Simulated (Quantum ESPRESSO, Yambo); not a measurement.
Two runs on GaP (F-43m).

It takes space group F-43m (No. 216, cubic). The conventional cell has a = 5.450 Å, b = 5.450 Å, c = 5.450 Å, α = 90.00°, β = 90.00°, γ = 90.00°. Nearest to Ga lie 4 P at 2.36 Å. Nearest to P lie 4 Ga at 2.36 Å. Farther neighbours are not listed.

```xyz
2
Lattice="0.0000 2.7252 2.7252 2.7252 0.0000 2.7252 2.7252 2.7252 0.0000" Properties=species:S:1:pos:R:3 pbc="T T T"
Ga    0.0000    0.0000    0.0000
P     1.3626    1.3626    1.3626
```

The cell and positions come from the Crystallography Open Database and are kept as given unless a step says otherwise.

The first (Yambo, G0W0 on PBE, norm-conserving files, 4×4×4 mesh, 207 bands, screening to 231.3 eV, Godby-Needs plasmon pole) moved the gap on the mesh from 1.65 eV to 2.31 eV.

Q: What gap does the second give (Yambo, one-shot Hartree-Fock on PBE, norm-conserving files, 4×4×4 mesh, 207 bands, static)?

7.32 eV, that is +5.01 eV from the first. Without screening, exchange opens the gap far too much.

A denser mesh or path gives a starting gap of 1.59 eV: the GW mesh misses a band edge, so its gaps are not the fundamental one.

The 4×4×4 mesh is coarse for this cell, which bears on the long-range parts of exchange and screening.

Wall times in the study that this comes from, which may hold more runs than are used here (GaP, 2 atoms, cutoff 104 Ry), all on 4 MPI ranks of Arm Neoverse V1, shared host:

| program | run | level | k-mesh | bands | screening cutoff | frequencies | wall time |
| --- | --- | --- | --- | --- | --- | --- | --- |
| Quantum ESPRESSO's pw.x | SCF | PBE | 6×6×6 | – | – | – | 7.7 s |
| Quantum ESPRESSO's pw.x | states at fixed density | PBE | 4×4×4 | 490 | – | – | 90 s |

Each time is that of one step. Some steps read the files of earlier runs, which need not all be listed here.

[Paths, hosts, dates, memory and timing lines, banners, echoed tables and standing remarks are left out of the program output.]

[Logs are printed without paths, hosts, clocks, repeated set-up lines and the standing remarks that a program may print on its own settings, such as how far it seeks lower states.]

[Runs of the session that timed out or met a known fault of the program may be left out.]

[Hosts, paths, dates, database ids (printed as entryN), source tags and the programs' standing remarks are cut or masked in the printed files.]

[This study's Quantum ESPRESSO runs used version 7.5.]
